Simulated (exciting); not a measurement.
# Tl L₃-edge absorption of TlBr, all-electron BSE

Wanted: the near-edge spectrum and the bound core excitons at the Tl L₃ edge of TlBr.

Calculated with exciting sodium; X-ray absorption, core-level Bethe-Salpeter equation, exchange and statically screened direct term, Tamm-Dancoff, all-electron LAPW+lo PBE.

Report form: the programs' logs are mostly left out.

## 1. The starting structure

Symmetry: Pm-3m, No. 221, cubic system. Conventional cell: a = 3.980 Å, b = 3.980 Å, c = 3.980 Å, α = 90.00°, β = 90.00°, γ = 90.00°. Tl has 8 Br at 3.45 Å nearest. Br has 8 Tl at 3.45 Å nearest. Farther neighbours and most contacts between anions are not listed.

Structure file:

```xyz
2
Lattice="3.9800 0.0000 0.0000 0.0000 3.9800 0.0000 0.0000 0.0000 3.9800" Properties=species:S:1:pos:R:3 pbc="T T T"
Tl    0.0000    0.0000    0.0000
Br    1.9900    1.9900    1.9900
```

Differences between curves are given as r.m.s. difference over r.m.s. height.

## 2. Ground state

The species files are the program's own, with muffin-tin radii set in the input.

The input, input.xml:

```
<input>
  <title>TlBr</title>
  <structure speciespath="." autormt="false" epslat="1.0e-5">
    <crystal>
      <basevect>7.5211099746 0.0000000000 0.0000000000</basevect>
      <basevect>0.0000000000 7.5211099746 0.0000000000</basevect>
      <basevect>0.0000000000 0.0000000000 7.5211099746</basevect>
    </crystal>
    <species speciesfile="Tl.xml" rmt="2.300">
      <atom coord="0.0000000000 0.0000000000 0.0000000000"/>
    </species>
    <species speciesfile="Br.xml" rmt="2.300">
      <atom coord="0.5000000000 0.5000000000 0.5000000000"/>
    </species>
  </structure>
  <groundstate do="fromscratch" xctype="GGA_PBE" ngridk="4 4 4" rgkmax="7" gmaxvr="14" nempty="8" swidth="0.001" maxscl="100" epsengy="1e-5"/>
</input>
```

Run with:

```console
$ OMP_NUM_THREADS=1 mpirun -n 2 exciting
```

Elapsed: 1.7 min, on 2 MPI ranks of Intel Xeon at 2.50GHz (Skylake/Cascade Lake), shared host.

The warnings file holds hints only, no warning.

The mesh shows a gap of 1.87 eV. Core levels (Dirac, from the valence top):

| atom | level | energy (eV) |
| --- | --- | --- |
| Tl | 3s1/2 | -3624.8 |
| Tl | 3p1/2 | -3349.3 |
| Tl | 3p3/2 | -2889.9 |
| Tl | 3d3/2 | -2436.5 |
| Tl | 3d5/2 | -2338.4 |
| Tl | 4s1/2 | -805.1 |
| Tl | 4p1/2 | -686.5 |
| Tl | 4p3/2 | -574.8 |
| Tl | 4d3/2 | -381.5 |
| Tl | 4d5/2 | -360.7 |
| Tl | 4f5/2 | -111.2 |
| Tl | 4f7/2 | -106.6 |
| Tl | 5s1/2 | -125.3 |

## 3. A richer basis for the empty states

Each species file gets more local orbitals, built from u and its energy derivative at 0.15 Ha and u at 0.9 Ha.

input.xml is that of step 2.

The input, SPECIES.xml, added lines:

```
<lo l="L">  <!-- L = 0, 1, 2, and 3 from Cs on -->
  <wf matchingOrder="0" trialEnergy="0.1500" searchE="false"/>
  <wf matchingOrder="1" trialEnergy="0.1500" searchE="false"/>
  <wf matchingOrder="0" trialEnergy="0.9000" searchE="false"/>
</lo>
```

Run with:

```console
$ OMP_NUM_THREADS=1 mpirun -n 2 exciting
```

Wall time 98 s (2 MPI ranks).

Against the first ground state the total energy moves by -3 meV an atom and the gap by 0.00 eV.

## 4. Screening, kernels and BSE for Tl atom 1

The absorber has 8 Br at 3.45 Å (cubic, site symmetry m-3m).

Edit input.xml of step 3 so:

```diff
@@ -15,3 +15,19 @@
   </structure>
-  <groundstate do="fromscratch" xctype="GGA_PBE" ngridk="4 4 4" rgkmax="7" gmaxvr="14" nempty="8" swidth="0.001" maxscl="100" epsengy="1e-5"/>
+  <groundstate do="skip" xctype="GGA_PBE" ngridk="4 4 4" rgkmax="7" gmaxvr="14" nempty="8" swidth="0.001" maxscl="100" epsengy="1e-5"/>
+  <xs xstype="BSE" ngridk="4 4 4" ngridq="4 4 4" vkloff="0.097 0.273 0.493" rgkmax="7" nempty="27" gqmax="3" lmaxapwwf="5" lmaxemat="3" broad="0.10400" tevout="true">
+    <energywindow intv="459.925 461.542" points="439"/>
+    <screening screentype="full" nempty="48"/>
+    <BSE xas="true" xasspecies="1" xasatom="1" xasedge="L3" bsetype="singlet" nstlxas="1 23"/>
+    <qpointset>
+      <qpoint>0 0 0</qpoint>
+    </qpointset>
+    <plan>
+      <doonly task="xsgeneigvec"/>
+      <doonly task="writepmatxs"/>
+      <doonly task="scrgeneigvec"/>
+      <doonly task="scrwritepmat"/>
+      <doonly task="screen"/>
+      <doonly task="scrcoulint"/>
+    </plan>
+  </xs>
 </input>
```

The input, input.xml for the exchange start (cutoff and plan only):

```
  gqmax="2"
  <plan>
    <doonly task="exccoulint"/>
  </plan>
```

The input, input.xml for the last start (plan only):

```
  <plan>
    <doonly task="bse"/>
  </plan>
```

Run with:

```console
$ OMP_NUM_THREADS=1 mpirun -n 2 exciting
$ OMP_NUM_THREADS=1 mpirun -n 2 exciting
$ OMP_NUM_THREADS=2 exciting
```

Wall time 65 min (2 MPI ranks).

Wall time by task: xsgeneigvec 22 s, writepmatxs 98 s, scrgeneigvec 15 s, scrwritepmat 13 s, screen 7.1 min, scrcoulint 17 min, exccoulint 31 min, bse 7.3 min.

The Tl L₃ spectrum of Tl atom 1 (energy from the Kohn–Sham onset, core level to the lowest empty state found on the meshes used, 12527.19 eV; the ground-state mesh sets it, and the shifted mesh has its lowest transition 0.56 eV above it; Im ε scaled to the maximum of the singlet run; cut below the end of the band set):

| E (eV) | Im ε |
| --- | --- |
| -11.5 | 0.04 |
| -11.0 | 0.04 |
| -10.5 | 0.04 |
| -10.0 | 0.04 |
| -9.5 | 0.05 |
| -9.0 | 0.05 |
| -8.5 | 0.05 |
| -8.0 | 0.05 |
| -7.5 | 0.06 |
| -7.0 | 0.06 |
| -6.5 | 0.07 |
| -6.0 | 0.07 |
| -5.5 | 0.08 |
| -5.0 | 0.08 |
| -4.5 | 0.09 |
| -4.0 | 0.10 |
| -3.5 | 0.11 |
| -3.0 | 0.12 |
| -2.5 | 0.13 |
| -2.0 | 0.14 |
| -1.5 | 0.16 |
| -1.0 | 0.18 |
| -0.5 | 0.20 |
| 0.0 | 0.23 |
| 0.5 | 0.26 |
| 1.0 | 0.28 |
| 1.5 | 0.32 |
| 2.0 | 0.35 |
| 2.5 | 0.38 |
| 3.0 | 0.42 |
| 3.5 | 0.46 |
| 4.0 | 0.51 |
| 4.5 | 0.57 |
| 5.0 | 0.63 |
| 5.5 | 0.70 |
| 6.0 | 0.78 |
| 6.5 | 0.85 |
| 7.0 | 0.91 |
| 7.5 | 0.96 |
| 8.0 | 0.99 |
| 8.5 | 1.00 |
| 9.0 | 0.99 |
| 9.5 | 0.96 |
| 10.0 | 0.93 |
| 10.5 | 0.89 |
| 11.0 | 0.87 |
| 11.5 | 0.84 |
| 12.0 | 0.82 |
| 12.5 | 0.81 |
| 13.0 | 0.81 |
| 13.5 | 0.80 |
| 14.0 | 0.80 |
| 14.5 | 0.79 |
| 15.0 | 0.78 |
| 15.5 | 0.77 |
| 16.0 | 0.75 |
| 16.5 | 0.74 |
| 17.0 | 0.72 |
| 17.5 | 0.70 |
| 18.0 | 0.68 |
| 18.5 | 0.67 |
| 19.0 | 0.65 |
| 19.5 | 0.63 |

Maxima (height): 8.5 eV (1.00).

The Hamiltonian has 5888 rows. The lowest groups of eigenvalues and the brightest ones, on the scale above (the program counts from the shifted mesh's onset, 0.56 eV higher). Core spinors bring spin-forbidden partners, so dark means forbidden by spin or by symmetry, and the shifted mesh splits states that symmetry would keep together:

| energy (eV) | states within 10 meV | relative strength |
| --- | --- | --- |
| -0.541 | 4 | dark |
| -0.528 | 8 | dark |
| 0.227 | 4 | 0.0059 |
| 0.254 | 4 | 0.0014 |
| 0.311 | 4 | 5.1e-4 |
| 0.338 | 8 | 0.012 |
| 1.106 | 4 | 0.051 |
| 5.980 | 8 | 0.50 |
| 7.086 | 4 | 0.31 |
| 7.745 | 8 | 0.50 |
| 7.967 | 4 | 0.51 |
| 8.031 | 8 | 1.00 |
| 8.070 | 4 | 0.31 |
| 8.230 | 4 | 0.34 |

## 5. Independent particles

Edit input.xml of step 4 so:

```diff
@@ -19,3 +19,3 @@
     <screening screentype="full" nempty="48"/>
-    <BSE xas="true" xasspecies="1" xasatom="1" xasedge="L3" bsetype="singlet" nstlxas="1 23"/>
+    <BSE xas="true" xasspecies="1" xasatom="1" xasedge="L3" bsetype="IP" nstlxas="1 23"/>
     <qpointset>
@@ -24,8 +24,3 @@
     <plan>
-      <doonly task="xsgeneigvec"/>
-      <doonly task="writepmatxs"/>
-      <doonly task="scrgeneigvec"/>
-      <doonly task="scrwritepmat"/>
-      <doonly task="screen"/>
-      <doonly task="scrcoulint"/>
+      <doonly task="bse"/>
     </plan>
```

Run with:

```console
$ OMP_NUM_THREADS=2 exciting
```

The job ended after 4.5 s (2 threads).

Maxima (height): 10.9 eV (0.83) and 16.5 eV (0.86). The spectrum differs from the singlet run by 27 % r.m.s. Moving the earlier curve by +3.1 eV leaves 10 %. The highest maximum lies at 16.5 eV (0.86), against 8.5 eV (1.00).

## 6. Exchange alone

Edit input.xml of step 5 so:

```diff
@@ -19,3 +19,3 @@
     <screening screentype="full" nempty="48"/>
-    <BSE xas="true" xasspecies="1" xasatom="1" xasedge="L3" bsetype="IP" nstlxas="1 23"/>
+    <BSE xas="true" xasspecies="1" xasatom="1" xasedge="L3" bsetype="RPA" nstlxas="1 23"/>
     <qpointset>
```

Run with:

```console
$ OMP_NUM_THREADS=2 exciting
```

Run time: 7.5 min. Hardware: 2 threads.

Maxima (height): 10.9 eV (0.83) and 16.5 eV (0.86). The spectrum is that of the independent-particle run within 1 %.

## 7. Local-field cutoff

Changed against the first singlet run: cutoff of the screened term (bohr⁻¹) from 3 to 2.

Edit input.xml of step 6 so:

```diff
@@ -16,6 +16,6 @@
   <groundstate do="skip" xctype="GGA_PBE" ngridk="4 4 4" rgkmax="7" gmaxvr="14" nempty="8" swidth="0.001" maxscl="100" epsengy="1e-5"/>
-  <xs xstype="BSE" ngridk="4 4 4" ngridq="4 4 4" vkloff="0.097 0.273 0.493" rgkmax="7" nempty="27" gqmax="3" lmaxapwwf="5" lmaxemat="3" broad="0.10400" tevout="true">
+  <xs xstype="BSE" ngridk="4 4 4" ngridq="4 4 4" vkloff="0.097 0.273 0.493" rgkmax="7" nempty="27" gqmax="2" lmaxapwwf="5" lmaxemat="3" broad="0.10400" tevout="true">
     <energywindow intv="459.925 461.542" points="439"/>
     <screening screentype="full" nempty="48"/>
-    <BSE xas="true" xasspecies="1" xasatom="1" xasedge="L3" bsetype="RPA" nstlxas="1 23"/>
+    <BSE xas="true" xasspecies="1" xasatom="1" xasedge="L3" bsetype="singlet" nstlxas="1 23"/>
     <qpointset>
@@ -24,3 +24,6 @@
     <plan>
-      <doonly task="bse"/>
+      <doonly task="xsgeneigvec"/>
+      <doonly task="screen"/>
+      <doonly task="scrcoulint"/>
+      <doonly task="exccoulint"/>
     </plan>
```

The input, input.xml for the last start (plan only):

```
  <plan>
    <doonly task="bse"/>
  </plan>
```

Run with:

```console
$ OMP_NUM_THREADS=1 mpirun -n 2 exciting
$ OMP_NUM_THREADS=2 exciting
```

Elapsed: 44 min, on 2 MPI ranks.

These settings are cheaper. The spectrum differs from the singlet run by 5 % r.m.s. The highest maximum lies at 8.7 eV (0.96), against 8.5 eV (1.00). The kernels miss the short-range part of the Coulomb interaction, its components above their cutoff.

| E (eV) | first run | this run |
| --- | --- | --- |
| -11.0 | 0.04 | 0.04 |
| -10.0 | 0.04 | 0.04 |
| -9.0 | 0.05 | 0.05 |
| -8.0 | 0.05 | 0.05 |
| -7.0 | 0.06 | 0.06 |
| -6.0 | 0.07 | 0.07 |
| -5.0 | 0.08 | 0.08 |
| -4.0 | 0.10 | 0.09 |
| -3.0 | 0.12 | 0.11 |
| -2.0 | 0.14 | 0.14 |
| -1.0 | 0.18 | 0.17 |
| 0.0 | 0.23 | 0.21 |
| 1.0 | 0.28 | 0.27 |
| 2.0 | 0.35 | 0.32 |
| 3.0 | 0.42 | 0.39 |
| 4.0 | 0.51 | 0.47 |
| 5.0 | 0.63 | 0.58 |
| 6.0 | 0.78 | 0.72 |
| 7.0 | 0.91 | 0.85 |
| 8.0 | 0.99 | 0.94 |
| 9.0 | 0.99 | 0.95 |
| 10.0 | 0.93 | 0.91 |
| 11.0 | 0.87 | 0.86 |
| 12.0 | 0.82 | 0.82 |
| 13.0 | 0.81 | 0.81 |
| 14.0 | 0.80 | 0.81 |
| 15.0 | 0.78 | 0.80 |
| 16.0 | 0.75 | 0.78 |
| 17.0 | 0.72 | 0.75 |
| 18.0 | 0.68 | 0.72 |
| 19.0 | 0.65 | 0.68 |

## 8. Another input

In this try the input is made faulty on purpose, to show what that does.

Edit input.xml of step 7 so:

```diff
@@ -16,3 +16,3 @@
   <groundstate do="skip" xctype="GGA_PBE" ngridk="4 4 4" rgkmax="7" gmaxvr="14" nempty="8" swidth="0.001" maxscl="100" epsengy="1e-5"/>
-  <xs xstype="BSE" ngridk="4 4 4" ngridq="4 4 4" vkloff="0.097 0.273 0.493" rgkmax="7" nempty="27" gqmax="2" lmaxapwwf="5" lmaxemat="3" broad="0.10400" tevout="true">
+  <xs xstype="BSE" ngridk="2 2 2" ngridq="2 2 2" vkloff="0 0 0" rgkmax="7" nempty="27" gqmax="3" lmaxapwwf="5" lmaxemat="3" broad="0.10400" tevout="true">
     <energywindow intv="459.925 461.542" points="439"/>
@@ -25,5 +25,7 @@
       <doonly task="xsgeneigvec"/>
+      <doonly task="writepmatxs"/>
+      <doonly task="scrgeneigvec"/>
+      <doonly task="scrwritepmat"/>
       <doonly task="screen"/>
       <doonly task="scrcoulint"/>
-      <doonly task="exccoulint"/>
     </plan>
```

The input, input.xml for the exchange start (cutoff and plan only):

```
  gqmax="2"
  <plan>
    <doonly task="exccoulint"/>
  </plan>
```

The input, input.xml for the last start (plan only):

```
  <plan>
    <doonly task="bse"/>
  </plan>
```

Run with:

```console
$ OMP_NUM_THREADS=1 mpirun -n 2 exciting
$ OMP_NUM_THREADS=1 mpirun -n 2 exciting
$ OMP_NUM_THREADS=2 exciting
```

The job ended after 5.4 min (2 MPI ranks).

Wall time by task: xsgeneigvec 11 s, writepmatxs 10 s, scrgeneigvec 4.4 s, scrwritepmat 6 s, screen 23 s, scrcoulint 25 s, exccoulint 3.9 min, bse 3.9 s.

The input has a fault: a coarse mesh through the zone centre samples only symmetric points. In all it changes the k mesh from 4×4×4 to 2×2×2 and mesh offset from shifted to 0 0 0. The spectrum differs from the singlet run by 7 % r.m.s. The highest maximum lies at 8.3 eV (0.95), against 8.5 eV (1.00). The first bright state moves from 1.11 to 4.87 eV. The lowest bare transition of this run lies at 0.00 eV, against 0.56. A coarse mesh samples few band energies, and it inflates the long-range part of the attraction. Symmetric points repeat the same band energies.

| E (eV) | first run | this run |
| --- | --- | --- |
| -11.0 | 0.04 | 0.04 |
| -10.0 | 0.04 | 0.04 |
| -9.0 | 0.05 | 0.04 |
| -8.0 | 0.05 | 0.05 |
| -7.0 | 0.06 | 0.05 |
| -6.0 | 0.07 | 0.06 |
| -5.0 | 0.08 | 0.07 |
| -4.0 | 0.10 | 0.08 |
| -3.0 | 0.12 | 0.09 |
| -2.0 | 0.14 | 0.11 |
| -1.0 | 0.18 | 0.14 |
| 0.0 | 0.23 | 0.17 |
| 1.0 | 0.28 | 0.21 |
| 2.0 | 0.35 | 0.28 |
| 3.0 | 0.42 | 0.37 |
| 4.0 | 0.51 | 0.49 |
| 5.0 | 0.63 | 0.63 |
| 6.0 | 0.78 | 0.76 |
| 7.0 | 0.91 | 0.88 |
| 8.0 | 0.99 | 0.94 |
| 9.0 | 0.99 | 0.93 |
| 10.0 | 0.93 | 0.88 |
| 11.0 | 0.87 | 0.85 |
| 12.0 | 0.82 | 0.82 |
| 13.0 | 0.81 | 0.77 |
| 14.0 | 0.80 | 0.72 |
| 15.0 | 0.78 | 0.68 |
| 16.0 | 0.75 | 0.68 |
| 17.0 | 0.72 | 0.67 |
| 18.0 | 0.68 | 0.66 |
| 19.0 | 0.65 | 0.66 |

## 9. The levels of theory side by side

| level | curve passes 0.15 (eV) | highest maximum (eV) | its height |
| --- | --- | --- | --- |
| IP | 0.6 | 16.5 | 0.86 |
| RPA | 0.6 | 16.5 | 0.86 |
| singlet | -1.8 | 8.5 | 1.00 |

| E (eV) | IP | RPA | singlet |
| --- | --- | --- | --- |
| -11.0 | 0.03 | 0.03 | 0.04 |
| -10.0 | 0.03 | 0.03 | 0.04 |
| -9.0 | 0.04 | 0.04 | 0.05 |
| -8.0 | 0.04 | 0.04 | 0.05 |
| -7.0 | 0.04 | 0.04 | 0.06 |
| -6.0 | 0.05 | 0.05 | 0.07 |
| -5.0 | 0.06 | 0.06 | 0.08 |
| -4.0 | 0.07 | 0.07 | 0.10 |
| -3.0 | 0.08 | 0.08 | 0.12 |
| -2.0 | 0.09 | 0.09 | 0.14 |
| -1.0 | 0.11 | 0.11 | 0.18 |
| 0.0 | 0.13 | 0.13 | 0.23 |
| 1.0 | 0.16 | 0.16 | 0.28 |
| 2.0 | 0.20 | 0.20 | 0.35 |
| 3.0 | 0.24 | 0.24 | 0.42 |
| 4.0 | 0.28 | 0.28 | 0.51 |
| 5.0 | 0.34 | 0.34 | 0.63 |
| 6.0 | 0.42 | 0.42 | 0.78 |
| 7.0 | 0.52 | 0.52 | 0.91 |
| 8.0 | 0.64 | 0.64 | 0.99 |
| 9.0 | 0.75 | 0.75 | 0.99 |
| 10.0 | 0.82 | 0.82 | 0.93 |
| 11.0 | 0.83 | 0.83 | 0.87 |
| 12.0 | 0.82 | 0.82 | 0.82 |
| 13.0 | 0.82 | 0.82 | 0.81 |
| 14.0 | 0.83 | 0.83 | 0.80 |
| 15.0 | 0.85 | 0.85 | 0.78 |
| 16.0 | 0.86 | 0.86 | 0.75 |
| 17.0 | 0.86 | 0.86 | 0.72 |
| 18.0 | 0.85 | 0.85 | 0.68 |
| 19.0 | 0.84 | 0.84 | 0.65 |

## 10. Summary of results

| Item | Value |
| --- | --- |
| absorber and edge | Tl L₃, atom 1 |
| surroundings | 8 Br at 3.45 Å (cubic, site symmetry m-3m) |
| first bright state | 1.11 eV from the Kohn–Sham onset, on this mesh |
| highest maximum | 8.5 eV |
| cost of the BSE run | 65 min on 2 MPI ranks of Intel Xeon at 2.50GHz (Skylake/Cascade Lake), shared host; the last task ran on as many threads |

Is a core exciton bound? No bright one: the first bright state (over 5 % of the brightest) lies at 1.11 eV from the Kohn–Sham onset and at 0.54 eV from the lowest bare transition of its own mesh; weaker or dark states reach down to -0.54 eV. Exchange alone changes the independent-particle spectrum by 0.0 % r.m.s. With 64 k points the binding energies are rough, and fine structure above the first lines is partly noise of the mesh. Exchange and the short-range direct term aren't converged in the kernel cutoff. The zero comes from the unshifted 4×4×4 ground-state mesh; it is exact only where the band minimum lies on that mesh. The conduction states carry no spin here, so the exchange coupling to the spinor core hole is only partly held. This core level is treated alone, with no coupling to its spin–orbit partner. The Kohn–Sham onset, 12527 eV, is no photon energy (tabulated edge of the element: 12658 eV): the scale needs a rigid shift. Bands and screening come from semilocal DFT, whose small gap overscreens. Vibrations and energy-dependent lifetimes are left out. The structure is a published determination, not relaxed.

[Logs are printed without paths, hosts, clocks, repeated set-up lines and the standing remarks that a program may print on its own settings, such as how far it seeks lower states.]

[Hosts, paths, dates, database ids (printed as entryN), source tags and the programs' standing remarks are cut or masked in the printed files.]
